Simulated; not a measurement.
# How BP absorbs and reflects light

Aim: the dielectric function of BP, and the optical constants that follow from it.

Calculated with an electronic-structure code; DFT, PBE, plane-wave PAW, default files, scalar-relativistic, independent-particle optical response without local fields.

Report form: the programs' logs are mostly left out.

## Step 1: Starting point

Symmetry: F-43m, No. 216, cubic system. The conventional cell has a = 4.538 Å, b = 4.538 Å, c = 4.538 Å, α = 90.00°, β = 90.00°, γ = 90.00°. P has 4 B at 1.97 Å nearest. Nearest to B lie 4 P at 1.97 Å. Farther neighbours are not listed.

## Step 2: Ground state and bands

First the ground state: is it a metal or has it a gap?

This step: DFT, PBE, plane-wave PAW, default files, scalar-relativistic, ground state.

File input.yaml:

```yaml
crystal:
  lattice:
    - [0.0, 2.269, 2.269]
    - [2.269, 0.0, 2.269]
    - [2.269, 2.269, 0.0]
  atoms:
    - { symbol: P, position: [0.75, 0.75, 0.75] }
    - { symbol: B, position: [0.0, 0.0, 0.0] }
kpoints:
  mp_grid: { grid: [8, 8, 8] }
  band_path:
    path:
      - [[0.0, 0.0, 0.0], [0.5, 0.0, 0.5], [0.5, 0.25, 0.75], [0.375, 0.375, 0.75], [0.0, 0.0, 0.0], [0.5, 0.5, 0.5], [0.625, 0.25, 0.625], [0.5, 0.25, 0.75], [0.5, 0.5, 0.5], [0.375, 0.375, 0.75]]
      - [[0.625, 0.25, 0.625], [0.5, 0.0, 0.5]]
    npoints: 7
scf:
  occupations: { method: fermi_dirac, width: 0.05 }
  n_extra_bands: 6
hamiltonian:
  xc: pbe
  pseudopotentials: { kind: paw }
output:
  forces: true
  stress: true
  populations: true
  write_bands: true
  write_density: true
  write_potential: true
  elf: true
  volumetric_format: npy
```

Command:

```
> dft run input.yaml --threads 2 --pin off --max-ram 5120MiB --backend cpu --events-out ev --progress --plain --runs-dir out
```

The job ended after 1.6 s (2 threads of Arm Neoverse V1, shared host; peak memory 0.26 GiB).

Numbers from this step:

```
free energy                  : -912.4446 eV
Fermi energy                 : 9.881 eV
gap by band count            : 1.273 eV
electrons                    : 8
symmetry operations          : 24
pressure                     : 1.147 GPa
volume                       : 23.36 Å³
gap on the path              : 1.243 eV
least direct gap on the path : 3.404 eV
```

There is a gap, 1.24 eV on the path, so no carriers' term is needed. The cell is left with a pressure of 1.1 GPa, as it stands unrelaxed at this level.

The electronic bands at the labelled points (eV, zero at the Fermi level; v1 is the highest filled band, c1 the lowest empty one):

| point | v4 | v3 | v2 | v1 | c1 | c2 | c3 | c4 |
| --- | --- | --- | --- | --- | --- | --- | --- | --- |
| Γ | -16.07 | -0.62 | -0.62 | -0.62 | 2.79 | 2.79 | 2.79 | 6.76 |
| 0.43 of the way | -14.98 | -3.53 | -2.94 | -2.94 | 1.45 | 5.16 | 6.29 | 6.29 |
| X | -11.22 | -9.20 | -4.73 | -4.73 | 0.72 | 1.04 | 11.46 | 11.46 |
| 0.43 of the way | -11.12 | -9.03 | -5.37 | -5.32 | 1.91 | 2.34 | 10.03 | 10.78 |
| W | -10.95 | -8.67 | -6.29 | -6.08 | 4.71 | 6.14 | 6.62 | 6.83 |
| 0.57 of the way | -11.14 | -8.73 | -6.71 | -4.84 | 2.59 | 5.46 | 8.10 | 8.96 |
| K | -11.22 | -8.78 | -6.84 | -4.12 | 1.53 | 5.38 | 9.09 | 9.98 |
| 0.57 of the way | -14.85 | -4.75 | -3.82 | -1.39 | 4.02 | 4.02 | 5.03 | 7.69 |
| Γ | -16.07 | -0.62 | -0.62 | -0.62 | 2.79 | 2.79 | 2.79 | 6.76 |
| 0.57 of the way | -14.64 | -6.29 | -1.90 | -1.90 | 3.34 | 4.22 | 4.22 | 9.28 |
| L | -12.75 | -9.65 | -2.37 | -2.37 | 3.16 | 4.09 | 4.09 | 9.51 |
| 0.43 of the way | -12.38 | -9.31 | -4.32 | -3.00 | 2.88 | 5.51 | 5.57 | 9.47 |
| U | -11.22 | -8.78 | -6.84 | -4.12 | 1.53 | 5.38 | 9.09 | 9.98 |
| 0.43 of the way | -11.14 | -8.73 | -6.71 | -4.84 | 2.59 | 5.46 | 8.10 | 8.96 |
| W | -10.95 | -8.67 | -6.29 | -6.08 | 4.71 | 6.14 | 6.62 | 6.83 |
| 0.43 of the way | -11.90 | -8.91 | -5.60 | -4.09 | 3.68 | 4.78 | 8.31 | 8.89 |
| L | -12.75 | -9.65 | -2.37 | -2.37 | 3.16 | 4.09 | 4.09 | 9.51 |
| 0.43 of the way | -12.38 | -9.31 | -4.32 | -3.00 | 2.88 | 5.51 | 5.57 | 9.47 |
| K | -11.22 | -8.78 | -6.84 | -4.12 | 1.53 | 5.38 | 9.09 | 9.98 |
| jump to U | -11.22 | -8.78 | -6.84 | -4.12 | 1.53 | 5.38 | 9.09 | 9.98 |
| 0.57 of the way | -11.17 | -9.11 | -5.47 | -4.61 | 0.97 | 2.04 | 10.90 | 11.12 |
| X | -11.22 | -9.20 | -4.73 | -4.73 | 0.72 | 1.04 | 11.46 | 11.46 |

ELF in the ac plane of a cell with a along [110], b along [-110] and c along [001] of the cube at fractional y = 0.000, with atoms of P and B within 0.2 Å of it. It is the smooth field of the valence electrons, not physical close to the nuclei.

Ten even steps from '0' (0.02) to '9' (0.93), each cell a mean:
```
135423441135423441
543100245543100245
541000135541000135
210000012210000012
000010000000010000
001343200001343200
013676520013676520
135433542135433542
467200575467200575
689603897689603897
489967996489967996
048867871048867871
```

Valence density in the ac plane of a cell with a along [110], b along [-110] and c along [001] of the cube at fractional y = 0.000, with atoms of P and B within 0.2 Å of it. It is the smooth field of the valence electrons, not physical close to the nuclei.

Values in e/Å³, 7 rows by 16 columns, each cell a mean:
```
0.58 0.50 0.27 0.15 0.13 0.21 0.40 0.58 0.58 0.50 0.27 0.15 0.13 0.21 0.40 0.58
0.31 0.21 0.11 0.05 0.04 0.08 0.16 0.28 0.31 0.21 0.11 0.05 0.04 0.08 0.16 0.28
0.09 0.08 0.08 0.08 0.08 0.08 0.08 0.09 0.09 0.08 0.08 0.08 0.08 0.08 0.08 0.09
0.06 0.10 0.20 0.35 0.38 0.27 0.13 0.07 0.06 0.10 0.20 0.35 0.38 0.27 0.13 0.07
0.14 0.26 0.49 0.46 0.41 0.52 0.36 0.17 0.14 0.26 0.49 0.46 0.41 0.52 0.36 0.17
0.45 0.62 0.83 0.47 0.31 0.75 0.73 0.50 0.45 0.62 0.83 0.47 0.31 0.75 0.73 0.50
0.56 0.78 0.69 0.57 0.53 0.64 0.76 0.68 0.56 0.78 0.69 0.57 0.53 0.64 0.76 0.68
```

## Step 3: Spectrum

The spectrum is a sum over vertical transitions between filled and empty bands at the fixed density, so many empty bands are needed.

This step: DFT, PBE, plane-wave PAW, default files, scalar-relativistic, independent-particle optical response without local fields.

input.yaml, the sections that differ from step 2:

```yaml
kpoints:
  mp_grid: { grid: [8, 8, 8] }
scf:
  occupations: { method: fixed }
output:
  optics:
    e_range: [0, 25]
    de: 0.05
    sigma: 0.1
    nscf_kmesh: { grid: [11, 11, 11] }
    bands: auto
# crystal, hamiltonian: as in step 2
```

The job ended after 7.5 s (2 threads; peak memory 0.47 GiB).

Read-outs, printed or worked out from the files:

```
electronic dielectric constant ε∞, mean over x, y and z (by symmetry where fewer were run)                                                          : 9.493
absorption onset, first axis (α over 10⁴ cm⁻¹, or the direct gap if that lies higher)                                                               : 3.404 eV
main peak of Im epsilon, first axis                                                                                                                 : 5.839 eV
centre of weight of the strongest loss peak in the window                                                                                           : 22.17 eV
photocurrent from vertical transitions in a film 500 nm thick on a perfect mirror (two passes), AM1.5G, no front reflection, all carriers collected : 0.5940 mA/cm²
least direct gap on the mesh                                                                                                                        : 3.404 eV
bands summed                                                                                                                                        : 23
spectra valid up to                                                                                                                                 : 37.07 eV
program's estimate of the k-sum error in Im epsilon                                                                                                 : 0.24 %
electrons in the f-sum                                                                                                                              : 7.181
```

The Im ε, any direction has structure finer than the step of the table below, so its rows give means over 0.5 eV, whole bins alone (the curve runs from 0 to 25 eV). Peaks (eV: height): 5.85: 49.7.

The Im ε, any direction by photon energy; means over each step:

| photon energy (eV) | Im ε, any direction |
| --- | --- |
| 3.0 | 0.00101 |
| 3.5 | 1.90 |
| 4.0 | 4.91 |
| 4.5 | 7.31 |
| 5.0 | 11.1 |
| 5.5 | 25.2 |
| 6.0 | 36.8 |
| 6.5 | 18.7 |
| 7.0 | 12.5 |
| 7.5 | 9.24 |
| 8.0 | 7.49 |
| 8.5 | 6.01 |
| 9.0 | 4.73 |
| 9.5 | 3.69 |
| 10.0 | 2.94 |
| 10.5 | 2.59 |
| 11.0 | 2.34 |
| 11.5 | 1.89 |
| 12.0 | 1.73 |
| 12.5 | 1.47 |
| 13.0 | 1.22 |
| 13.5 | 1.08 |
| 14.0 | 0.961 |
| 14.5 | 0.845 |
| 15.0 | 0.731 |
| 15.5 | 0.658 |
| 16.0 | 0.580 |
| 16.5 | 0.490 |
| 17.0 | 0.427 |
| 17.5 | 0.391 |
| 18.0 | 0.354 |
| 18.5 | 0.322 |
| 19.0 | 0.303 |
| 19.5 | 0.280 |
| 20.0 | 0.271 |
| 20.5 | 0.239 |
| 21.0 | 0.190 |
| 21.5 | 0.169 |
| 22.0 | 0.165 |
| 22.5 | 0.163 |
| 23.0 | 0.125 |
| 23.5 | 0.0948 |
| 24.0 | 0.0793 |
| 24.5 | 0.0695 |

Re ε, any direction against photon energy:

photon energy (eV), Re ε, any direction and a bar from the least value:
```
      0.0        9.5 ################
      0.5        9.6 ################
      1.0        9.8 ################
      1.5       10.1 ################
      2.0       10.7 #################
      2.5       11.6 ##################
      3.0       13.1 ###################
      3.5       16.7 #####################
      4.0       16.8 #####################
      4.5       18.0 ######################
      5.0       20.5 ########################
      5.5       28.4 ##############################
      6.0      -12.0 
      6.5       -8.5 ###
      7.0       -8.5 ###
      7.5       -6.9 ####
      8.0       -6.3 ####
      8.5       -5.8 #####
      9.0       -5.2 #####
      9.5       -4.6 #####
     10.0       -3.9 ######
     10.5       -3.3 ######
     11.0       -3.0 #######
     11.5       -2.7 #######
     12.0       -2.4 #######
     12.5       -2.3 #######
     13.0       -2.0 #######
     13.5       -1.7 ########
     14.0       -1.5 ########
     14.5       -1.4 ########
     15.0       -1.2 ########
     15.5       -1.1 ########
     16.0       -0.9 ########
     16.5       -0.8 ########
     17.0       -0.7 ########
     17.5       -0.6 ########
     18.0       -0.5 #########
     18.5       -0.4 #########
     19.0       -0.3 #########
     19.5       -0.3 #########
     20.0       -0.2 #########
     20.5       -0.2 #########
     21.0       -0.1 #########
     21.5        0.0 #########
     22.0        0.0 #########
     22.5        0.1 #########
     23.0        0.1 #########
     23.5        0.1 #########
     24.0        0.2 #########
     24.5        0.2 #########
     25.0        0.3 #########
```

Refractive index n and extinction k against photon energy:

| photon energy (eV) | n | k |
| --- | --- | --- |
| 0 | 3.08 | 0 |
| 1 | 3.12 | 0 |
| 2 | 3.27 | 0 |
| 3 | 3.62 | 0 |
| 4 | 4.14 | 0.592 |
| 5 | 4.67 | 1.17 |
| 6 | 3.66 | 5.04 |
| 7 | 1.80 | 3.42 |
| 8 | 1.32 | 2.84 |
| 9 | 0.956 | 2.48 |
| 10 | 0.695 | 2.10 |
| 11 | 0.651 | 1.86 |
| 12 | 0.537 | 1.63 |
| 13 | 0.416 | 1.46 |
| 14 | 0.372 | 1.29 |
| 15 | 0.316 | 1.15 |
| 16 | 0.287 | 1.01 |
| 17 | 0.244 | 0.870 |
| 18 | 0.239 | 0.741 |
| 19 | 0.243 | 0.615 |
| 20 | 0.263 | 0.515 |
| 21 | 0.229 | 0.403 |
| 22 | 0.305 | 0.273 |
| 23 | 0.339 | 0.181 |
| 24 | 0.448 | 0.0889 |
| 25 | 0.548 | 0.0672 |

The reflectivity at normal incidence, any direction by photon energy; read off at these points:

photon energy (eV), reflectivity at normal incidence, any direction (%) and a bar from the least value:
```
        0       26.0 #########
        1       26.5 #########
        2       28.2 ##########
        3       32.1 ############
        4       38.1 ###############
        5       44.3 ##################
        6       68.9 ##############################
        7       63.2 ###########################
        8       60.7 ##########################
        9       61.6 ##########################
       10       61.8 ##########################
       11       57.9 ########################
       12       57.3 ########################
       13       59.8 #########################
       14       58.2 #########################
       15       58.6 #########################
       16       57.1 ########################
       17       57.6 ########################
       18       54.2 #######################
       19       49.4 ####################
       20       43.5 #################
       21       45.2 ##################
       22       31.4 ###########
       23       25.8 #########
       24       14.8 ###
       25        8.7
```

Values under 1 per cm are given as 1. The absorption coefficient, any direction by photon energy:

| photon energy (eV) | absorption coefficient, any direction (1/cm) |
| --- | --- |
| 0.00 | 1 |
| 1.00 | 1 |
| 2.00 | 1 |
| 3.00 | 1 |
| 4.00 | 2.4e5 |
| 5.00 | 5.9e5 |
| 6.00 | 3.1e6 |
| 7.00 | 2.4e6 |
| 8.00 | 2.3e6 |
| 9.00 | 2.3e6 |
| 10.00 | 2.1e6 |
| 11.00 | 2.1e6 |
| 12.00 | 2.0e6 |
| 13.00 | 1.9e6 |
| 14.00 | 1.8e6 |
| 15.00 | 1.7e6 |
| 16.00 | 1.6e6 |
| 17.00 | 1.5e6 |
| 18.00 | 1.4e6 |
| 19.00 | 1.2e6 |
| 20.00 | 1.0e6 |
| 21.00 | 8.6e5 |
| 22.00 | 6.1e5 |
| 23.00 | 4.2e5 |
| 24.00 | 2.2e5 |
| 25.00 | 1.7e5 |

Optical constants at common wavelengths, from n + ik = √ε:

| wavelength (nm) | n | k | R (%) | 1/α |
| --- | --- | --- | --- | --- |
| 1550 | 3.11 | 0.000 | 26.3 | over 1 mm |
| 1064 | 3.14 | 0.000 | 26.7 | over 1 mm |
| 532 | 3.35 | 0.000 | 29.2 | over 1 mm |
| 365 | 4.03 | 0.092 | 36.3 | 316 nm |
| 308 | 4.15 | 0.604 | 38.2 | 41 nm |
| 248 | 4.67 | 1.167 | 44.3 | 17 nm |
| 193 | 2.56 | 3.834 | 62.6 | 4.0 nm |

Rows near the edge hang on the gap, which this functional as a rule makes too small, and phonon-assisted absorption is left out.

Through 1 µm of it, D65 light comes out colourless, dimmed by reflection (x = 0.317, y = 0.334; 55 % transmitted).

The f-sum over the summed bands holds 7.2 of the cell's 8 electrons outside the frozen cores. Up to 25 eV the strength has a mean oscillator energy of 6.9 eV, close to the main peak.

## Step 4: Static response with local fields

Perturbation theory gives the static response with local fields and the functional's kernel, and it needs no empty bands.

This step: DFT, PBE, plane-wave PAW, default files, scalar-relativistic, static field response by perturbation theory with local fields.

input.yaml, the sections that differ from step 3:

```yaml
dielectric: {}
# crystal, kpoints, scf, hamiltonian: as in step 3
# output: removed
```

Run time: 7.8 s. Hardware: 2 threads; peak memory 0.35 GiB.

Read-outs, printed or worked out from the files:

| Quantity | Value |
| --- | --- |
| electronic dielectric constant ε∞, mean over x, y and z (by symmetry where fewer were run) | 9.154 |

ε∞ with local fields:

```
9.15 0.00 0.00
0.00 9.15 0.00
0.00 0.00 9.15
```

Diagonal elements. Born, by row:

| atom | Z*xx (e) | Z*yy (e) | Z*zz (e) |
| --- | --- | --- | --- |
| P1 | 0.514 | 0.514 | 0.514 |
| B2 | -0.514 | -0.514 | -0.514 |

Mean Born charges are P +0.51 and B -0.51: their signs are opposite to the formal valences (-3 and +3). These are dynamical charges, and in nearly covalent bonds they can be small or reversed.

## Step 5: Results

```
gap on the path                                                                                                                                     : 1.24 eV
least direct gap on the path                                                                                                                        : 3.40 eV
electronic dielectric constant ε∞, mean over x, y and z (by symmetry where fewer were run) (independent particles)                                  : 9.49
absorption onset, first axis (α over 10⁴ cm⁻¹, or the direct gap if that lies higher)                                                               : 3.40 eV
main peak of Im epsilon, first axis                                                                                                                 : 5.84 eV
centre of weight of the strongest loss peak in the window, first axis                                                                               : 22.2 eV
photocurrent from vertical transitions in a film 500 nm thick on a perfect mirror (two passes), AM1.5G, no front reflection, all carriers collected : 0.594 mA/cm²
electronic dielectric constant ε∞, mean over x, y and z (by symmetry where fewer were run) (static response with local fields)                      : 9.15
```

What this shows: At this level (PBE, independent particles) BP has ε∞ = 9.49 (9.15 with local fields) and n = 3.11 at 1550 nm; absorption sets in near 3.4 eV, and Im ε peaks at 5.8 eV. The gap is indirect (1.24 eV), so absorption without phonons can begin only at the direct gap of 3.40 eV. Lines 0.1 eV wide carry a tail of absorption under the direct gap, past the threshold already at 3.33 eV. Absorption passes 10⁴ cm⁻¹ from the direct gap on, 3.40 eV, in the ultraviolet, so the visible is passed, but for phonon-assisted absorption over the indirect gap, which is left out. The strongest loss structure up to 25 eV has its centre of weight at 22.2 eV; a free-electron gas of the 7.2 electrons in the f-sum would put its plasmon at 20.6 eV. The f-sum over the summed bands holds 7.2 of the cell's 8 electrons outside the frozen cores. Up to 25 eV the strength has a mean oscillator energy of 6.9 eV, close to the main peak. Through 1 µm of it, D65 light comes out colourless, dimmed by reflection (x = 0.317, y = 0.334; 55 % transmitted). With local fields and the functional's kernel the static response is 9.15 against 9.49 for independent particles (-4 %). In the base spectrum excitons and phonon-assisted transitions are missing, and so are local fields; PBE gaps are as a rule too small, which pulls the onset down and ε∞ up. In the base run ε includes the program's bounded estimate of what the bands above those summed add. Besides steps told in other documents, this task had 1 step that the program refused or didn't finish; those not told in a step above aren't shown.

[Logs are printed without paths, hosts, clocks, repeated set-up lines and the standing remarks that a program may print on its own settings, such as how far it seeks lower states.]

[Hosts, paths, dates, database ids (printed as entryN), source tags and the programs' standing remarks are cut or masked in the printed files.]
